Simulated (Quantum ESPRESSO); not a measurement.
# Bilayer T-MoS2: surface electronic structure, part 5 of 7

Aim: the bands that angle-resolved photoemission would see on bilayer T-MoS2, and the vacuum level.

Quantum ESPRESSO 7.5; DFT, PBE, plane waves, ultrasoft GBRV pseudopotentials, scalar-relativistic.

So far, work function, upper face (eV): step 5 (planar potential and vacuum level) 5.13.

## (6) Projected DOS and spectra (continued)

Shapes are the site's partial DOS without matrix elements, which overweights lines from ligand s bands. Emission peaks, by row:

| line | energy (eV) | height (%) |
| --- | --- | --- |
| S K-beta | -3.703 | 100 |
| S K-beta, E along x | -5.353 | 83.2 |
| S K-beta, E along x | -3.703 | 94.87 |
| S K-beta, E along y | -5.353 | 83.2 |
| S K-beta, E along y | -3.703 | 94.87 |
| S K-beta, E along z | -4.303 | 113.9 |
| S K-beta, E along z | -2.853 | 124.5 |
| S L2,3 | -13.15 | 100 |
| S L2,3 | -4.253 | 12.27 |
| Mo L-beta2 | -13.1 | 12.93 |
| Mo L-beta2 | -3.853 | 100 |

The spectra weight each projected shell by its atomic cross section (Dirac–Hartree–Slater) and angular factor, for unpolarised light with the analyser at 90° from the beam. Broadening, on top of any smearing of the DOS itself: a Gaussian of 0.6 eV and a Lorentzian of 0.05 eV plus 0.08 times the binding energy (full widths), Fermi edge at 77 K. Each atom is damped by exp[−depth/(λ cos θ)], θ = 60° from the normal, λ from the universal curve. Curves are cut 10 eV under the photon energy, above any shell that the free atom's threshold puts out of reach, or at the lower edge of the window: 11.2 eV at 21.2 eV, 16.9 eV at 60 eV, 16.9 eV at 1486.7 eV and 16.9 eV at 5414.7 eV. Dipole terms alone, which is rough above 3 keV; no background, satellites or final-state effects.

Share of each shell in the spectrum's area (%), by photon energy:

| shell | 21.2 eV | 60 eV | 1486.7 eV | 5414.7 eV |
| --- | --- | --- | --- | --- |
| S 3s | 0.0 | 22.2 | 35.6 | 63.4 |
| S 3p | 34.5 | 45.5 | 20.5 | 10.2 |
| Mo 5s | 0.0 | 0.3 | 1.1 | 3.6 |
| Mo 5p | 0.2 | 0.1 | 0.9 | 1.7 |
| Mo 4d | 65.4 | 32.0 | 41.8 | 21.1 |

At the Fermi level the DOS is 2.64 states/eV a cell, and on the broadened curves Mo 4d holds 52 % of the total there.

## (7) Bands by layer

The bands are solved at chosen points on the fixed potential, and their plane-wave coefficients give each state's share by layer.

bands.in reads:

```
&control
  calculation = 'bands'
  prefix = 'pes'
  outdir = './tmp'
  pseudo_dir = './pp'
  verbosity = 'high'
/
&system
  ibrav = 0
  nat = 6
  ntyp = 2
  ecutwfc = 40.0
  ecutrho = 200.0
  occupations = 'smearing'
  nbnd = 34
  smearing = 'fd'
  degauss = 0.00147
/
&electrons
  conv_thr = 3.6e-08
  mixing_beta = 0.3
  electron_maxstep = 120
  mixing_mode = 'local-TF'
  diago_full_acc = .true.
/
ATOMIC_SPECIES
S 32.0600 s_pbe_v1.4.uspp.F.UPF
Mo 95.9500 mo_pbe_v1.uspp.F.UPF
CELL_PARAMETERS angstrom
 3.129869550 0.000000000 0.000000000
 -1.564934780 2.710546540 0.000000000
 0.000000000 0.000000000 24.172495000
ATOMIC_POSITIONS crystal
S 0.000000000 0.000000000 0.692690520
Mo 0.333333330 0.666666670 0.626110720
S 0.666666670 0.333333330 0.559408280
S 0.333333330 0.666666670 0.440591720
Mo 0.666666670 0.333333330 0.373889280
S 0.000000000 0.000000000 0.307309480
K_POINTS crystal
48
 0.33333333 0.33333333 0.00000000 1
 0.31666667 0.31666667 0.00000000 1
 0.30000000 0.30000000 0.00000000 1
 0.28333333 0.28333333 0.00000000 1
 0.26666667 0.26666667 0.00000000 1
 0.25000000 0.25000000 0.00000000 1
 ! [... 40 more points ...]
 0.36666667 0.26666667 0.00000000 1
 0.35000000 0.30000000 0.00000000 1
```

Started as:

```console
$ OMP_NUM_THREADS=1 mpirun -n 4 pw.x -nk 4 -in bands.in > bands.out
```

The program printed:

```text
[banner, memory and clock lines left out]
Program PWSCF v.7.5 starts

          URL

     Atomic positions and unit cell read from directory:
     ./tmp/pes.save/

     Message from routine setup:
     using ibrav=0 with symmetry is DISCOURAGED, use correct ibrav instead

     G-vector sticks info

     bravais-lattice index     =            0
     lattice parameter (alat)  =       5.9146  a.u.
     unit-cell volume          =    1383.8888 (a.u.)^3
     number of atoms/cell      =            6
     number of atomic types    =            2
     number of electrons       =        52.00
     number of Kohn-Sham states=           34
     kinetic-energy cutoff     =      40.0000  Ry
     charge density cutoff     =     200.0000  Ry
     Exchange-correlation= SLA  PW   PBE  PBE
                           (   1   4   3   4   0   0   0)

     celldm(1)=   5.914596  celldm(2)=   0.000000  celldm(3)=   0.000000
     celldm(4)=   0.000000  celldm(5)=   0.000000  celldm(6)=   0.000000

     crystal axes: (cart. coord. in units of alat)
               a(1) = (   1.000000   0.000000   0.000000 )
               a(2) = (  -0.500000   0.866025   0.000000 )
               a(3) = (   0.000000   0.000000   7.723164 )

     reciprocal axes: (cart. coord. in units 2 pi/alat)
               b(1) = (  1.000000  0.577350 -0.000000 )
               b(2) = (  0.000000  1.154701  0.000000 )
               b(3) = (  0.000000 -0.000000  0.129481 )

     PseudoPot. # 1 for S  read from file:
     ./pp/s_pbe_v1.4.uspp.F.UPF
     Pseudo is Ultrasoft + core correction, Zval =  6.0
     Generated by new atomic code, or converted to UPF format
     Using radial grid of  907 points,  6 beta functions with:
                l(1) =   0
                l(2) =   0
                l(3) =   1
                l(4) =   1
                l(5) =   2
                l(6) =   2
     Q(r) pseudized with  8 coefficients,  rinner =    1.300   1.300   1.300
                                                       1.300   1.300

     PseudoPot. # 2 for Mo read from file:
     ./pp/mo_pbe_v1.uspp.F.UPF
     Pseudo is Ultrasoft + core correction, Zval = 14.0
     Generated by new atomic code, or converted to UPF format
     Using radial grid of  889 points,  6 beta functions with:
                l(1) =   0
                l(2) =   0
                l(3) =   1
                l(4) =   1
                l(5) =   2
                l(6) =   2
     Q(r) pseudized with  6 coefficients,  rinner =    1.000   1.000   1.000
                                                       1.000   1.000

     atomic species   valence    mass     pseudopotential
     S                 6.00    32.06000     S ( 1.00)
     Mo               14.00    95.95000     Mo( 1.00)

     12 Sym. Ops., with inversion, found

                                    s                        frac. trans.

      isym =  1     identity

 cryst.   s( 1) = (     1          0          0      )
                  (     0          1          0      )
                  (     0          0          1      )

 cart.    s( 1) = (  1.0000000  0.0000000  0.0000000 )
                  (  0.0000000  1.0000000  0.0000000 )
                  (  0.0000000  0.0000000  1.0000000 )

      isym =  2     180 deg rotation - cart. axis [1,0,0]

 cryst.   s( 2) = (     1          0          0      )
                  (    -1         -1          0      )
                  (     0          0         -1      )

 cart.    s( 2) = (  1.0000000  0.0000000  0.0000000 )
                  (  0.0000000 -1.0000000  0.0000000 )
                  (  0.0000000  0.0000000 -1.0000000 )

      isym =  3     120 deg rotation - cryst. axis [0,0,1]

 cryst.   s( 3) = (     0          1          0      )
                  (    -1         -1          0      )
                  (     0          0          1      )

 cart.    s( 3) = ( -0.5000000 -0.8660254  0.0000000 )
                  (  0.8660254 -0.5000000  0.0000000 )
                  (  0.0000000  0.0000000  1.0000000 )

      isym =  4     120 deg rotation - cryst. axis [0,0,-1]

 cryst.   s( 4) = (    -1         -1          0      )
                  (     1          0          0      )
                  (     0          0          1      )

 cart.    s( 4) = ( -0.5000000  0.8660254  0.0000000 )
                  ( -0.8660254 -0.5000000  0.0000000 )
                  (  0.0000000  0.0000000  1.0000000 )

      isym =  5     180 deg rotation - cryst. axis [0,1,0]

 cryst.   s( 5) = (    -1         -1          0      )
[...]
cart.    s( 5) = ( -0.5000000 -0.8660254  0.0000000 )
[...]
isym =  6     180 deg rotation - cryst. axis [1,1,0]

 cryst.   s( 6) = (     0          1          0      )
[...]
cart.    s( 6) = ( -0.5000000  0.8660254  0.0000000 )
[...]
isym =  7     inversion

 cryst.   s( 7) = (    -1          0          0      )
[...]
cart.    s( 7) = ( -1.0000000 -0.0000000  0.0000000 )
[...]
isym =  8     inv. 180 deg rotation - cart. axis [1,0,0]

 cryst.   s( 8) = (    -1          0          0      )
[...]
cart.    s( 8) = ( -1.0000000 -0.0000000  0.0000000 )
[...]
isym =  9     inv. 120 deg rotation - cryst. axis [0,0,1]

 cryst.   s( 9) = (     0         -1          0      )
[...]
cart.    s( 9) = (  0.5000000  0.8660254  0.0000000 )
[...]
isym = 10     inv. 120 deg rotation - cryst. axis [0,0,-1]

 cryst.   s(10) = (     1          1          0      )
[...]
cart.    s(10) = (  0.5000000 -0.8660254  0.0000000 )
[...]
isym = 11     inv. 180 deg rotation - cryst. axis [0,1,0]

 cryst.   s(11) = (     1          1          0      )
                  (     0         -1          0      )
                  (     0          0          1      )

 cart.    s(11) = (  0.5000000  0.8660254  0.0000000 )
                  (  0.8660254 -0.5000000  0.0000000 )
                  (  0.0000000  0.0000000  1.0000000 )

      isym = 12     inv. 180 deg rotation - cryst. axis [1,1,0]

 cryst.   s(12) = (     0         -1          0      )
                  (    -1          0          0      )
                  (     0          0          1      )

 cart.    s(12) = (  0.5000000 -0.8660254  0.0000000 )
                  ( -0.8660254 -0.5000000  0.0000000 )
                  (  0.0000000  0.0000000  1.0000000 )

   Cartesian axes

     site n.     atom                  positions (alat units)
         1        S      tau(   1) = (   0.0000000   0.0000000   5.3497623  )
[...]
k(    3) = (   0.3000000   0.5196152   0.0000000), wk =   0.0416667
        k(    4) = (   0.2833333   0.4907477   0.0000000), wk =   0.0416667
        k(    5) = (   0.2666667   0.4618802   0.0000000), wk =   0.0416667
        k(    6) = (   0.2500000   0.4330127   0.0000000), wk =   0.0416667
        k(    7) = (   0.2333333   0.4041452   0.0000000), wk =   0.0416667
        k(    8) = (   0.2166667   0.3752777   0.0000000), wk =   0.0416667
        k(    9) = (   0.2000000   0.3464102   0.0000000), wk =   0.0416667
        k(   10) = (   0.1833333   0.3175426   0.0000000), wk =   0.0416667
        k(   11) = (   0.1666667   0.2886751   0.0000000), wk =   0.0416667
        k(   12) = (   0.1500000   0.2598076   0.0000000), wk =   0.0416667
        k(   13) = (   0.1333333   0.2309401   0.0000000), wk =   0.0416667
        k(   14) = (   0.1166667   0.2020726   0.0000000), wk =   0.0416667
        k(   15) = (   0.1000000   0.1732051   0.0000000), wk =   0.0416667
        k(   16) = (   0.0833333   0.1443376   0.0000000), wk =   0.0416667
[...]
cryst. coord.
[...]
k(   41) = (   0.4666667   0.0666667   0.0000000), wk =   0.0416667
        k(   42) = (   0.4500000   0.1000000   0.0000000), wk =   0.0416667
        k(   43) = (   0.4333333   0.1333333   0.0000000), wk =   0.0416667
        k(   44) = (   0.4166667   0.1666667   0.0000000), wk =   0.0416667
        k(   45) = (   0.4000000   0.2000000   0.0000000), wk =   0.0416667
        k(   46) = (   0.3833333   0.2333333   0.0000000), wk =   0.0416667
        k(   47) = (   0.3666667   0.2666667   0.0000000), wk =   0.0416667
        k(   48) = (   0.3500000   0.3000000   0.0000000), wk =   0.0416667

     Dense  grid:    65959 G-vectors     FFT dimensions: (  27,  27, 216)

     Smooth grid:    47205 G-vectors     FFT dimensions: (  24,  24, 192)

     Dynamical RAM for                 wfc:       3.07 MB

     Dynamical RAM for     wfc (w. buffer):       3.07 MB

     Dynamical RAM for           str. fact:       2.01 MB

     Dynamical RAM for           local pot:       0.00 MB

     Dynamical RAM for          nlocal pot:       9.74 MB

     Dynamical RAM for                qrad:       2.27 MB

     Dynamical RAM for          rho,v,vnew:       6.62 MB

     Dynamical RAM for           G-vectors:       4.13 MB

     Dynamical RAM for          h,s,v(r/c):       0.21 MB

     Dynamical RAM for          <psi|beta>:       0.06 MB

     Dynamical RAM for                 psi:       6.13 MB

     Dynamical RAM for                hpsi:       6.13 MB

     Dynamical RAM for                spsi:       6.13 MB

     Dynamical RAM for      wfcinit/wfcrot:       6.16 MB

     Dynamical RAM for           addusdens:      48.56 MB

     The potential is recalculated from file :
     ./tmp/pes.save/charge-density

     negative rho (up, down):  2.839E-03 0.000E+00
     Starting wfcs are   42 randomized atomic wfcs

     Band Structure Calculation
     Davidson diagonalization with overlap

     Computing kpt #:     1  of    12 on this pool

     Computing kpt #:     2  of    12 on this pool

     Computing kpt #:     3  of    12 on this pool

     Computing kpt #:     4  of    12 on this pool

     Computing kpt #:     5  of    12 on this pool

     Computing kpt #:     6  of    12 on this pool

     Computing kpt #:     7  of    12 on this pool

     Computing kpt #:     8  of    12 on this pool

     Computing kpt #:     9  of    12 on this pool

     Computing kpt #:    10  of    12 on this pool

     Computing kpt #:    11  of    12 on this pool

     Computing kpt #:    12  of    12 on this pool

     ethr =  6.92E-11,  avg # of iterations = 32.5

     End of band structure calculation

          k = 0.3333 0.5774 0.0000 (  5982 PWs)   bands (ev):

   -58.3090 -58.3090 -32.5867 -32.5866 -32.5865 -32.5865 -32.3455 -32.3455
    -9.3331  -9.3331  -9.3006  -9.3005  -2.4424  -2.2901  -2.2901  -2.1717
    -2.1565  -2.1565  -0.8268  -0.8268  -0.5002  -0.5000  -0.1532  -0.1532
     3.6120   3.8406   3.8406   4.0248   4.4738   4.4738   6.4315   6.6594
     6.6594   6.9871

          k = 0.3167 0.5485 0.0000 (  5954 PWs)   bands (ev):

   -58.3092 -58.3092 -32.6069 -32.6069 -32.5640 -32.5640 -32.3459 -32.3459
    -9.3840  -9.3612  -9.2842  -9.2717  -2.5452  -2.4127  -2.3337  -2.2248
    -1.9571  -1.9490  -0.9779  -0.6948  -0.5563  -0.4757  -0.1869  -0.0570
     3.5468   3.7915   3.8245   3.9992   4.5638   4.5647   6.2518   6.5933
     6.7731   7.1126

          k = 0.3000 0.5196 0.0000 (  5958 PWs)   bands (ev):

   -58.3099 -58.3099 -32.6226 -32.6226 -32.5409 -32.5409 -32.3471 -32.3470
    -9.4529  -9.4108  -9.2898  -9.2579  -2.6840  -2.5735  -2.3112  -2.1985
    -1.7042  -1.6955  -1.1209  -0.6880  -0.5373  -0.4592  -0.1570   0.0527
     3.4523   3.7175   3.7457   3.8925   4.7605   4.7793   5.9991   6.4096
     6.9600   7.3350

          k = 0.2833 0.4907 0.0000 (  5952 PWs)   bands (ev):

   -58.3110 -58.3110 -32.6329 -32.6329 -32.5176 -32.5176 -32.3492 -32.3491
    -9.5302  -9.4672  -9.3308  -9.2788  -2.7590  -2.6650  -2.2842  -2.1620
    -1.4687  -1.4338  -1.1924  -0.7947  -0.4857  -0.3990  -0.1187   0.1826
     3.3712   3.6285   3.6592   3.7629   4.9699   5.0011   5.7724   6.2112
     7.1191   7.5452

          k = 0.2667 0.4619 0.0000 (  5934 PWs)   bands (ev):

[...]
7.2274   7.7061

          k = 0.2500 0.4330 0.0000 (  5924 PWs)   bands (ev):

[...]
7.2717   7.7927

          k = 0.2333 0.4041 0.0000 (  5922 PWs)   bands (ev):

[...]
7.2487   7.7911

          k = 0.2167 0.3753 0.0000 (  5932 PWs)   bands (ev):

[...]
7.1646   7.7032

          k = 0.2000 0.3464 0.0000 (  5920 PWs)   bands (ev):

[...]
7.0312   7.5438

          k = 0.1833 0.3175 0.0000 (  5912 PWs)   bands (ev):

[...]
6.8624   7.3328

          k = 0.1667 0.2887 0.0000 (  5904 PWs)   bands (ev):

[...]
6.6725   7.0898

          k = 0.1500 0.2598 0.0000 (  5906 PWs)   bands (ev):

[...]
6.4767   6.8336

          k = 0.1333 0.2309 0.0000 (  5894 PWs)   bands (ev):

[...]
6.2935   6.5850

          k = 0.1167 0.2021 0.0000 (  5878 PWs)   bands (ev):

[...]
6.2186   6.3753

          k = 0.1000 0.1732 0.0000 (  5870 PWs)   bands (ev):

[...]
k = 0.0833 0.1443 0.0000 (  5856 PWs)   bands (ev):

[...]
k = 0.4667 0.3464 0.0000 (  5920 PWs)   bands (ev):

[...]
7.4840   7.9154

          k = 0.4500 0.3753 0.0000 (  5930 PWs)   bands (ev):

[...]
7.4822   7.8968

          k = 0.4333 0.4041 0.0000 (  5942 PWs)   bands (ev):

[...]
7.4627   7.8368

          k = 0.4167 0.4330 0.0000 (  5956 PWs)   bands (ev):

[...]
7.4261   7.7299

          k = 0.4000 0.4619 0.0000 (  5958 PWs)   bands (ev):

[...]
7.3710   7.5739

          k = 0.3833 0.4907 0.0000 (  5954 PWs)   bands (ev):

[...]
7.2942   7.3713

          k = 0.3667 0.5196 0.0000 (  5958 PWs)   bands (ev):

   -58.3097 -58.3097 -32.6289 -32.6289 -32.5366 -32.5365 -32.3467 -32.3467
    -9.4701  -9.4368  -9.2454  -9.2202  -2.7540  -2.6787  -2.3286  -2.1877
    -1.6589  -1.6290  -1.0116  -0.8236  -0.6175  -0.3308  -0.2497   0.1610
     3.2791   3.4722   4.0789   4.1995   4.6397   4.7000   6.1043   6.3177
     7.1306   7.1929

          k = 0.3500 0.5485 0.0000 (  5954 PWs)   bands (ev):

   -58.3092 -58.3092 -32.6083 -32.6083 -32.5628 -32.5628 -32.3458 -32.3458
    -9.3893  -9.3688  -9.2745  -9.2637  -2.5467  -2.4627  -2.3317  -2.2098
    -1.9765  -1.9028  -0.9407  -0.7707  -0.5433  -0.4305  -0.2437  -0.0160
     3.5026   3.7082   3.9213   4.0817   4.5229   4.5565   6.2909   6.5042
     6.8689   7.0717

     XML data file, pseudopotentials, collected wavefunctions

                                        0.00s GPU  (     394 calls)
```

Run time: 40 s. Hardware: 4 MPI ranks of AMD EPYC 7R43, shared host; 2.6 min of CPU time.

A(k,E), total over k along the path and E. Zero: Fermi level.

Ten even steps from '_' (0.1 eV⁻¹) to '@' (6.4 eV⁻¹), each cell a mean:
```
----..______..==##****==--==**========--::......::--::::----
__..--------------::..______..------::________......::--..__
__..--****==..____________________________::========--..____
::--::....----..____________________..::==**++==========--::
++::________..----::..______..::==++**##++::......::--====++
##**==::::::::--**####==::--****++==--..______________..--##
::--++**++==--::....--##%%##--::....__________________::--::
______..--==--::::::::++##++--....________________..::--____
__________..::------++@@##@@**==--::..____......::--::______
____________..::--++##--::::****++******++======::..________
__________::==----++--..__..--++==++==========--::__________
______..----..::**==::::::::::------==--..::--==++==::______
....::--::::++##==::::::..::::--==::..--====------++==--::..
++++++--==++++--======**%%##====++**======--::....::==--++++
##**++####==::--....--==--==--....--::::--==========++****##
::--**++====++::::--::______::--::::++--------::::--==**==::
::==--::::==++==--::__________..----====....--====------==::
@@**====**++==--::..__________..::----==------==========++@@
==++++++--....::::::::::....::::::::::--==::..______..::++==
____..____________..::......::::..______..--..____..----..__
______________________......______________..--====--..______
____________________________________________________________
```
Columns: k along the path (Å⁻¹) from 0 to 3.17; rows upwards: E (eV) from -7.7 to 3.12.

A(k,E), top over k along the path and E. Zero: Fermi level.

Ten even steps from '_' (0.02 eV⁻¹) to '@' (2.28 eV⁻¹), each cell a mean:
```
----..______..==******==::==++==--====--::......::--::::----
__::------::----::::..______..------::________......----..__
__..==####==..____________________________::==++++++--..____
::==--....--==..____________________..::++##******++++++==::
++::..______::==--::__________::==++**##**--......::--++++**
%%##++::::::::--**##**--..--++**++==--..______________..--##
::--++##**==--::....::++****--::....__________________::--::
______..--==--::::::::==##++::..____________________::--____
__________..::------++@@%%@@##==--::..______....::--::______
______________::--++##--::--**********++==------::__________
__________..------++--......--================--..__________
______..::::..::++==::::::::::--::::--::..::--==++--..______
__..::::::::==**==::::::..::::::==....::----------++==::..__
======----====--====++##@@##++==++++====--::::......----====
##**++####==::--....--==--==--....::::::--==----======****##
::--++========::..--::______::--::::==--------::::--==++--::
..--::....==++==--::__________..----====....--====--::::--..
%%++====**++====--..__________..------==--::------------==%%
--======::......::::::::::::::::::::::--==::..________::==--
__________________..::......::....______..--..____..::--..__
______________________......______________..--------..______
____________________________________________________________
```
Columns: k along the path (Å⁻¹) from 0 to 3.17; rows upwards: E (eV) from -7.7 to 3.12.

A(k,E), middle over k along the path and E. Zero: Fermi level.

Ten even steps from '0' (0.02 eV⁻¹) to '9' (2.49 eV⁻¹), each cell a mean:
```
221000136664345433321100121122
011222332210001232100000012110
001222100000000000000012211000
011001110000000000012210011210
210000122110001234432000001222
432111125674236643200000000013
123432221127973110000000000121
000012211224542100000000002200
000000122235354332000111231000
000000023451114444555444300000
000002443420002434333332100000
000133115311111333431123432000
123322464221112231134433353321
654345423324543244333211124356
544653231123222102223333345645
235543421210001212422222222432
254214322100000012331123333342
954354211000000011243344544459
555532222110001112234210001255
011000000111111110001310013410
000000000001110000000134432000
000000000000000000000000000000
```
Columns: k along the path (Å⁻¹) from 0 to 3.17; rows upwards: E (eV) from -7.7 to 3.12.

(Continued in part 6 of 7.)

[Logs are printed without paths, hosts, clocks, repeated set-up lines and the standing remarks that a program may print on its own settings, such as how far it seeks lower states.]

[Hosts, paths, dates, database ids (printed as entryN), source tags and the programs' standing remarks are cut or masked in the printed files.]

[Maps of the electrostatic potential energy from the unnamed code leave out the sawtooth potential of an applied field or a dipole correction, so their vacuum need not be flat; work functions include it.]
